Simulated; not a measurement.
# The interstitial Mg_i (void) in SrO (Fm-3m) at charge 0, part 2 of 2

How does the lattice of SrO (Fm-3m) respond to Mg_i (void) at charge 0, and which states lie at the filling edge? The model is a cell of 54 host atoms with 1 Mg put in.

Plane-wave PAW DFT, r2SCAN; relaxation and single points of a defect supercell.

So far: Set-up; Geometry, r2SCAN.

## Step 3: Single point

Level of this step: plane-wave PAW DFT, r2SCAN; single point of a neutral defect supercell on the structure relaxed with r2SCAN; PAW set soft_1.

Defect states can disperse in a cell of this size, so the energy is taken again at a 2×2×2 shifted mesh, on the relaxed structure. This run also reports how far each state near the gap is spread, and the spin density at the nuclei.

The sampling is now a 2×2×2 shifted mesh.

Input file q0_M2.point/input.yaml:

```yaml
crystal:
  checkpoint: "../q0_M2.relax.run"
  host: checkpoint
basis:
  ecutwfc: 500
  xc_grid: 2
hamiltonian:
  xc: r2scan
  pseudopotentials: { kind: paw, paw: { folder: soft_1 } }
kpoints:
  mp_grid: { grid: [2, 2, 2], shift: [0.5, 0.5, 0.5] }
magnetization:
  spin_polarized: true
  initial_magnetization: 2
  spin_locking: { lock_magnetization: hard }
scf:
  occupations: { method: fermi_dirac, width: 0.01 }
  max_iter: 100
output:
  forces: true
  eigenvalues: true
  charged_corrections:
    epsilon: 3.86
    static_epsilon: 21.43
    defect_position: [0.25, 0.25, 0.916667]
  eigenstates: { localisation: true }
  populations: true
  efg: {}
  band_densities: [{ bands: [v1, v1] }, { bands: [c1, c1] }]
  write_density: true
  write_potential: true
  volumetric_format: npy
checkpoint:
  read: "../q0_M2.relax.run"
  write: "../q0_M2.point.run"
  compress: false
  write_wavefunctions: false
  write_every: 100000
```

Started as:

```
dft run input.yaml --threads 4 --pin off --max-ram 15073MiB --backend cpu --events-out ev --progress --plain --runs-dir out
```

Numbers of over 12 decimals in the logs are rounded to 6 here.

The log of the run:

```text
[...]
crystal.checkpoint: the structure is that of <dir>, a `relax` run, at its step 8: its result, under r2scan at a charge of 0 e; 55 atoms read, 0 with a starting moment; crystal.structure_sha256 for this input is
Sr: output.efg is read without spin–orbit coupling, which moves field gradients at and beside such atoms by some per cent and up to a factor of two; PAW files take it under magnetization.noncollinear and magnetization.spin_orbit
[...]
Crystal: 55 atoms, lattice volume = 927.516 Å³
Basis set: ecut = 500 eV, 23505 PW (Γ), exchange–correlation on 160×160×160 points (8 copies of the dense FFT grid, shifted against one another)
Bands: 277, of which v1, the nominal top of the filled ones, is band 221 counted from 1 (220 counted from 0)
Symmetry: 1 space group operations
[...]
k-points: 4 of 8 (time reversal used)
[...]
Stability of the state it starts from, as read at its close in the collinear treatment: not read, because the mixer in use, unlike msr1, does not test its closes by its own steps (another_mixer); its run was given moments
Starting moments: Σ|m| = 2 μB on 55 of 55 sites; this step starts from the density that it was given
[...]
SCF iter  10: F=-113351.632092 eV  HF=-113351.632092 eV  |F-HF|=3.29e-9  |Δ(HF+E_count)|=   3.52e-8  Δρ=8.35e-7 (↑8.24e-7 ↓8.35e-7)  dr2=1.39e-8  dr2_τ=3.26e-10  dr2_m=6.46e-11  M=2.000 μB ∫|m|=2.233 μB  ethr=8.68e-12  ⟨swp⟩=9.5  Hψ=14351  notcnv=0
SCF 1 converged in 10 iterations: F = -113351.632092 eV  dr2 = 1.39e-8
[...]
this state was not tested for a lower state beside it, because the mixer in use, unlike msr1, does not test its closes by its own steps (another_mixer; see scf.mixing.algorithm and scf.lower_state_search)
SCF converged after 10 iterations
Magnetization: 2.0000 μB (222.0000 up, 220.0000 down)
Absolute magnetization: 2.2215 μB (∫|ρ↑−ρ↓|, with the PAW one-centre terms)
[...]
Per-site moments (μB) at R_I (Å): [(0.018662, 0.996038), (-0.00195991, 0.996742), (0.022595, 1.059203), [... 52 left out ...]
Free energy (F): -113351.632092 eV
[...]
Internal energy: -113351.627243 eV  (E = F + TS)
E sigma→0 (E₀):  -113351.629668 eV
Entropy (-TS):   -0.004848 eV (-0.088 meV/atom)
Fermi energy:    11.986484 (↑ 12.234020, ↓ 9.665419) eV
[...]
--- Forces (eV/Å), atoms counted from 1 ---
  atom   1  Sr     0.00419091     0.00440280     0.04078340
  atom   2  O      0.00704520     0.01073125    -0.03849613
  [... 2 atoms left out ...]
  atom   5  Sr    -0.02786957    -0.03161589    -0.03619769
  [... 2 atoms left out ...]
  atom   8  O      0.04214738    -0.01218160    -0.00731098
  [... 2 atoms left out ...]
  atom  11  Sr     0.00174969     0.04414184     0.00096790
  [... 8 atoms left out ...]
  atom  20  O     -0.00316670     0.03615868     0.00060408
  [... 2 atoms left out ...]
  atom  23  Sr     0.03995605    -0.00110237     0.00154009
  [... 2 atoms left out ...]
  atom  26  O     -0.02065763    -0.01746903    -0.01622138
  [... 3 atoms left out ...]
  atom  30  O      0.00159339     0.00243924     0.03048786
  atom  31  Sr    -0.00917480     0.09142065    -0.01486806
  [... 23 atoms left out ...]
  atom  55  Mg    -0.01215465    -0.00099347     0.00570086
  max |Σ_I F_I| component: 1.01e-2 eV/Å
--- PAW observables at the nuclei: V_zz in 10²¹ V/m², potentials from the cell's mean, atoms counted from 1 ---
  atom   1  Sr V_zz =    +6.382868   η = 0.0245   by run symmetry: allowed
            electrostatic potential = -5511.342687 V   contact ρ = 414137.515719 e/Å³   contact ρ_s (e/Å³): all electrons -0.074964, valence -0.095043
  [... 6 lines on atoms farther from the defect left out ...]
  atom   5  Sr V_zz =    +5.887357   η = 0.0068   by run symmetry: allowed
[...]
atom   8  O  V_zz =    +0.973310   η = 0.1033   by run symmetry: allowed
[...]
atom  11  Sr V_zz =    +6.412519   η = 0.0280   by run symmetry: allowed
[...]
atom  20  O  V_zz =    +0.984719   η = 0.0981   by run symmetry: allowed
[...]
atom  23  Sr V_zz =    +6.415810   η = 0.0235   by run symmetry: allowed
[...]
atom  26  O  V_zz =    +0.778632   η = 0.0086   by run symmetry: allowed
[...]
atom  30  O  V_zz =    +0.983059   η = 0.1022   by run symmetry: allowed
[...]
atom  31  Sr V_zz =    +3.179908   η = 0.0634   by run symmetry: allowed
[...]
atom  55  Mg V_zz =    -0.152582   η = 0.1581   by run symmetry: allowed
[...]
--- Band table (eV; the first three rows and the last of 8) ---
[...]
[... further k-points left out ...]
--- Löwdin populations: 55 sites ---
  site symbol       q [e]    m [muB]
     0     Sr      8.3027     0.0023
     1      O      7.3749    -0.0036
  [... 2 atoms left out ...]
     4     Sr      8.3035     0.0022
  [... 2 atoms left out ...]
     7      O      7.3791    -0.0014
  [... 2 atoms left out ...]
    10     Sr      8.3027     0.0023
  [... 8 atoms left out ...]
    19      O      7.3790    -0.0014
  [... 2 atoms left out ...]
    22     Sr      8.3027     0.0022
  [... 2 atoms left out ...]
    25      O      7.3780    -0.0010
  [... 3 atoms left out ...]
    29      O      7.3789    -0.0014
    30     Sr      8.3273     0.0025
  [... 23 atoms left out ...]
    54     Mg      8.4882     0.0053
  spilling = 0.021944 (of n_electrons = 442.000000)
--- Band densities, each state counted as filled ---
  window                                       electrons  max residual (eV)  cut levels
  bands: [v1, v1]                    1.000000 + 1.000000             3.0e-4           1
  bands: [c1, c1]                    1.000000 + 1.000000             1.9e-4           1
```

It took 6.4 min on 4 threads of Arm Neoverse V1, shared host; peak memory 6.6 GiB.

The column dr2 measures how far the density is from self-consistency, as an energy; F and HF (Harris–Foulkes) agree once it is small.

Under r2SCAN at a 2×2×2 shifted mesh the largest force component on this structure is 0.09 eV/Å.

States next to the filling edge at the first k-point, on the run's own zero (eigenstates.tsv). The participation number counts the atoms that a state is spread over, of 55; bands count from 0.

| spin | band | energy (eV) | occupation | participation | largest share on | share |
| --- | --- | --- | --- | --- | --- | --- |
| down | 214 | 7.447 | 1.00 | 19.5 | O28 | 0.11 |
| down | 215 | 7.449 | 1.00 | 18.5 | O16 | 0.12 |
| down | 216 | 7.449 | 1.00 | 17.2 | O54 | 0.14 |
| down | 217 | 7.520 | 1.00 | 9.5 | O6 | 0.25 |
| down | 218 | 7.589 | 1.00 | 9.5 | O6 | 0.22 |
| down | 219 | 7.589 | 1.00 | 9.5 | O6 | 0.22 |
| down | 220 | 11.947 | 0.00 | 47.3 | Sr11 | 0.04 |
| down | 221 | 11.948 | 0.00 | 47.3 | Sr39 | 0.04 |
| down | 222 | 12.027 | 0.00 | 47.3 | Sr3 | 0.03 |
| down | 223 | 12.430 | 0.00 | 48.6 | Sr11 | 0.04 |
| down | 224 | 12.430 | 0.00 | 49.7 | Sr29 | 0.03 |
| up | 217 | 7.518 | 1.00 | 9.6 | O6 | 0.25 |
| up | 218 | 7.589 | 1.00 | 9.6 | O6 | 0.22 |
| up | 219 | 7.590 | 1.00 | 9.6 | O6 | 0.22 |
| up | 220 | 11.842 | 1.00 | 46.6 | Sr15 | 0.04 |
| up | 221 | 11.843 | 1.00 | 46.7 | Sr23 | 0.04 |
| up | 222 | 11.939 | 1.00 | 47.3 | Sr3 | 0.03 |
| up | 223 | 12.332 | 0.00 | 46.0 | Sr11 | 0.04 |
| up | 224 | 12.333 | 0.00 | 46.5 | Sr23 | 0.04 |
| up | 225 | 12.336 | 0.00 | 50.4 | Sr5 | 0.03 |
| up | 226 | 12.518 | 0.00 | 51.5 | Sr45 | 0.03 |
| up | 227 | 12.889 | 0.00 | 48.1 | Sr35 | 0.03 |

Valence electrons by atom (Löwdin), nearest atoms first, with the excess over far atoms of the same element, which can also hold differences between inequivalent host sites (the log counts sites from 0):

| atom | distance from the centre (Å) | electrons | excess |
| --- | --- | --- | --- |
| Mg55 | 0.03 | 8.488 | - |
| O20 | 1.96 | 7.379 | 0.008 |
| O8 | 1.97 | 7.379 | 0.008 |
| O30 | 1.97 | 7.379 | 0.008 |
| O26 | 1.99 | 7.378 | 0.007 |
| Sr5 | 2.59 | 8.304 | -0.024 |
| Sr1 | 2.61 | 8.303 | -0.025 |
| Sr23 | 2.62 | 8.303 | -0.025 |

The atoms' spheres hold 0.47 of the 2 μB, none over 0.03 μB.

Isotropic hyperfine couplings from the contact spin densities (Fermi contact term with core polarisation, no dipolar part), the largest:

| atom | isotope | distance from the centre (Å) | contact spin density (e/Å³) | A (MHz) |
| --- | --- | --- | --- | --- |
| Sr15 | 87Sr | 5.61 | -0.166 | 2.4 |
| Sr53 | 87Sr | 5.62 | -0.165 | 2.4 |
| Sr39 | 87Sr | 5.62 | -0.165 | 2.4 |
| Mg55 | 25Mg | 0.03 | 0.104 | -2.1 |
| Sr3 | 87Sr | 5.61 | -0.145 | 2.1 |
| Sr17 | 87Sr | 5.62 | -0.145 | 2.1 |
| Sr41 | 87Sr | 5.62 | -0.144 | 2.1 |
| Sr51 | 87Sr | 6.70 | -0.132 | 1.9 |
| Sr49 | 87Sr | 6.70 | -0.120 | 1.7 |
| Sr33 | 87Sr | 6.70 | -0.120 | 1.7 |

Spin density in the ac plane at fractional y = 0.250, through the centre, with atoms of Mg within 0.45 Å of it.

Ten even steps from '0' (-0.22 × 1e-3 e/Å³) to '9' (6.90 × 1e-3 e/Å³), each cell a mean:
```
1000001000000012454321002356542
2100011110110012355543102456654
4201121110122101355555411577765
5432332100134533454455654687665
3346642100013457853333346753333
1114631000000114862111102651011
0001442100000002552000001354100
0001344321000013565210011245321
1012356543100124577532111244432
3101356765320024688874201345554
4420377766543125678898621455555
4554578655555445666678974675444
2235864433322477433344554653222
1101562011110037410111101661011
0001365210000013421000002697311
1011356531000112332100002589642
2001345553200012333211002478864
4212345554320012333322101468987
6556654555442113333333311367777
4448843333444455433233455566655
2113641112222367421122247843332
1001453000100025310011002541011
0001244200000024421000001354200
0000122210000013443100001355421
```
Columns run along a (10.9 Å), rows up along c (10.9 Å). Atoms in or near the plane, at fractional coordinates: Mg at (0.25, 0.92).

Valence density in the ac plane at fractional y = 0.250, through the centre, with atoms of Mg within 0.45 Å of it. It is the smooth field of the valence electrons, not physical close to the nuclei.

Ten steps, logarithmic in the rise over the least value, from '_' (0 e/Å³) to '@' (19 e/Å³), each cell a mean:
```
..::----::::++##++::::----::____________..::::::..____________
__....::..::##@@@@**::......________________......____________
__........__--%%@@##::__........____________..::::..__________
__..::::::..__..==--..____..::::::..________::--==--::..______
....------::......::::......::----::....____..--======::..____
::..::------::..::------::..::------::..::::..::--==--::....::
----::::::::......--====--......::::::::::--::......::......::
----::....________..::----::..______....::----::..________..::
..::::..____________........____________..::::::..__________..
__......________________....________________......____________
__..::::::..____________..::::..____________..::::..__________
__..--====--..________..::--==--::__________::--====::..______
__..::======--..______....--====--..________..--======::..____
::....::--==--::....::....::--==--::....::::..::--====::....::
----::....::::....::----::....::::....::----::......::......::
----::..__________..::----::..________..::----::..________..::
..::::..____________..::::::..__________..::::::..____________
__..::::..____________........______________......____________
__..::--::..____________..::::..____________..::::..__________
__..::----::..__________::--==--::__________::--==--::..______
____..::--::....________..--====--..________..--======::..____
::................::......::------::....::::....------::......
------::..____..::------::....::::....::----::......::......::
--====--..........--====--..__________..::----::..__________..
```
Columns run along a (10.9 Å), rows up along c (10.9 Å). Atoms in or near the plane, at fractional coordinates: Mg at (0.25, 0.92).

Electrostatic potential energy in the ac plane at fractional y = 0.250, through the centre, with atoms of Mg within 0.45 Å of it. With pseudopotentials it is smooth inside the atoms' cores, unlike the true potential.

Ten even steps from '_' (-21 eV) to '@' (12 eV), each cell a mean:
```
@@@@%%%%%%==____..**%%%%@@@@@@@@@@@@@@@@@@@@@@@@@@@@@@@@@@@@@@
@@@@@@@@%%++______..**%%@@@@@@@@@@@@@@@@@@@@@@%%@@@@@@@@@@@@@@
%%%%%%%%%%##--______--##%%%%%%%%%%@@@@@@@@%%##****##%%@@@@@@@@
%%##**++**####++--::++######******%%@@@@@@%%**==..::++%%@@@@@@
@@##++----**##%%%%%%%%%%%%##++====**%%@@@@@@##++..__::**%%@@@@
@@%%##++--++##%%@@@@%%%%@@%%##++==++##%%@@@@@@##++----**%%@@@@
@@@@%%##****##%%@@@@****@@@@%%##****##%%@@@@@@@@%%##**##%%@@@@
@@%%@@@@%%%%%%%%@@@@@@%%@@@@@@@@%%%%%%@@@@%%@@@@@@@@%%%%@@@@@@
@@@@@@@@@@@@@@@@@@@@@@@@@@@@@@@@@@@@@@@@@@@@@@@@@@@@@@@@@@@@@@
@@@@@@@@@@@@@@@@@@@@@@@@%%%%@@@@@@@@@@@@@@@@@@%%@@@@@@@@@@@@@@
%%%%##**##%%%%@@@@@@%%%%##****##%%@@@@@@@@%%##****##%%@@@@@@@@
@@##++::::==##%%@@@@@@%%**--::==**%%@@@@@@%%**==..::++%%@@@@@@
@@%%**::__..++##@@@@@@%%##==____--##@@@@@@@@##++..__::**%%@@@@
@@@@%%**--::==##@@@@@@@@@@##==::==**%%@@@@@@@@##++::--++%%@@@@
@@@@@@%%##****##@@@@@@@@@@@@%%##**##%%@@@@@@@@@@%%##**##%%@@@@
@@%%@@@@@@%%%%%%@@@@@@%%@@@@@@@@%%%%@@@@@@%%@@@@@@@@%%%%%%@@@@
@@@@@@@@@@@@@@@@@@@@@@@@@@@@@@@@@@@@@@@@@@@@@@@@@@@@@@@@@@@@@@
%%%%####%%@@@@@@@@@@@@@@@@@@@@@@@@@@@@@@@@@@@@%%@@@@@@@@@@@@@@
%%##++++**##%%@@@@@@@@%%##****##%%@@@@@@@@%%##****##%%@@@@@@@@
%%##++----++##%%@@@@@@%%**==::==**%%@@@@@@%%**==::--**%%@@@@@@
@@%%##**++++##%%@@@@@@%%##==____==##@@@@@@@@##++..__::**%%@@@@
@@@@@@%%######%%@@@@@@@@%%##==--==**%%@@@@@@@@##++----**%%@@@@
@@%%@@@@%%####%%@@@@%%@@@@@@%%##**##%%@@@@@@@@@@%%##**##%%@@@@
@@****%%%%##****%%%%****@@@@@@%%%%%%@@@@@@%%@@@@@@@@%%%%%%@@@@
```
Columns run along a (10.9 Å; values clipped at the 3rd and 97th percentile), rows up along c (10.9 Å). Atoms in or near the plane, at fractional coordinates: Mg at (0.25, 0.92).

From the caveats of place-levels on the r2SCAN run of this state at a 2×2×2 shifted mesh, each cut to its opening words:

- charge 0 (2 μB): its alignment with the host at atomic sites is doubtful: the mean over the far sites moves by -0.0963 eV from their farther parts to their nearer, more than [...]
- charge 0 (2 μB): its displacements don't fall off away from the defect: farther atoms stand 0.031 Å off the host's places
- charge 0 (2 μB): its moments are held at its close (magnetization.spin_locking), by a field of 0.244 eV a Bohr magneton, and its energy and levels are of the state that this [...]
- charge 0 (2 μB): flagged: stability check not made

## Step 4: Outcome

| Property | Result |
| --- | --- |
| charge | 0 |
| total moment | 2.00 μB, locked in the input |
| energy over the lowest state of this charge, uncorrected | 0.29 eV |
| energy gained in the first finished relaxation of this state as set up | 6.55 eV, from the start as set up |
| largest displacement from the places given at the start | 0.38 Å |
| neighbours of Mg55 | O 1.97, O 1.97, O 1.98, O 1.98, Sr 2.61, Sr 2.61, Sr 2.61, Sr 2.62 Å |
| states at the filling edge | filled in part |

In words: At charge 0 the cell relaxes by 6.55 eV from its start (a figure that depends in part on that start) in its first finished relaxation; after the last one (r2SCAN) atoms stand up to 0.38 Å from the places given at the start. place-levels (r2SCAN) holds charge 0 at 0 μB (lowest) and 2 μB (0.29 eV over the lowest), and puts (+1/0) at 3.85 eV (with band filling) above the valence top, with a gap of 3.80 eV. Another run of this charge, with another spin or start, lies 0.29 eV lower under r2SCAN at a 2×2×2 shifted mesh, so this is not the ground state. The energy fell by 6.548 eV from the randomly displaced start; against the sites as typed, Sr11 ends farthest off, by 0.38 Å, once the mean shift is taken out. Under r2SCAN at a 2×2×2 shifted mesh, some levels at the filling edge are filled in part, under a smearing of 0.01 eV. Under r2SCAN the spin or a carrier reads as spread out; as far as it is, those hyperfine couplings shrink as the cell grows and aren't those of a centre alone. What this leaves open: r2SCAN makes the gap too small and tends to spread out bound carriers.

[Logs are printed without paths, hosts, clocks, repeated set-up lines and the standing remarks that a program may print on its own settings, such as how far it seeks lower states.]

[Hosts, paths, dates, database ids (printed as entryN), source tags and the programs' standing remarks are cut or masked in the printed files.]

[A defect's name tells the site on which it was built; relaxed atoms can leave that site.]

[For some hosts the program warned that the k-mesh of the response run may be too coarse for force constants and the static dielectric constant; such warnings are not shown here.]
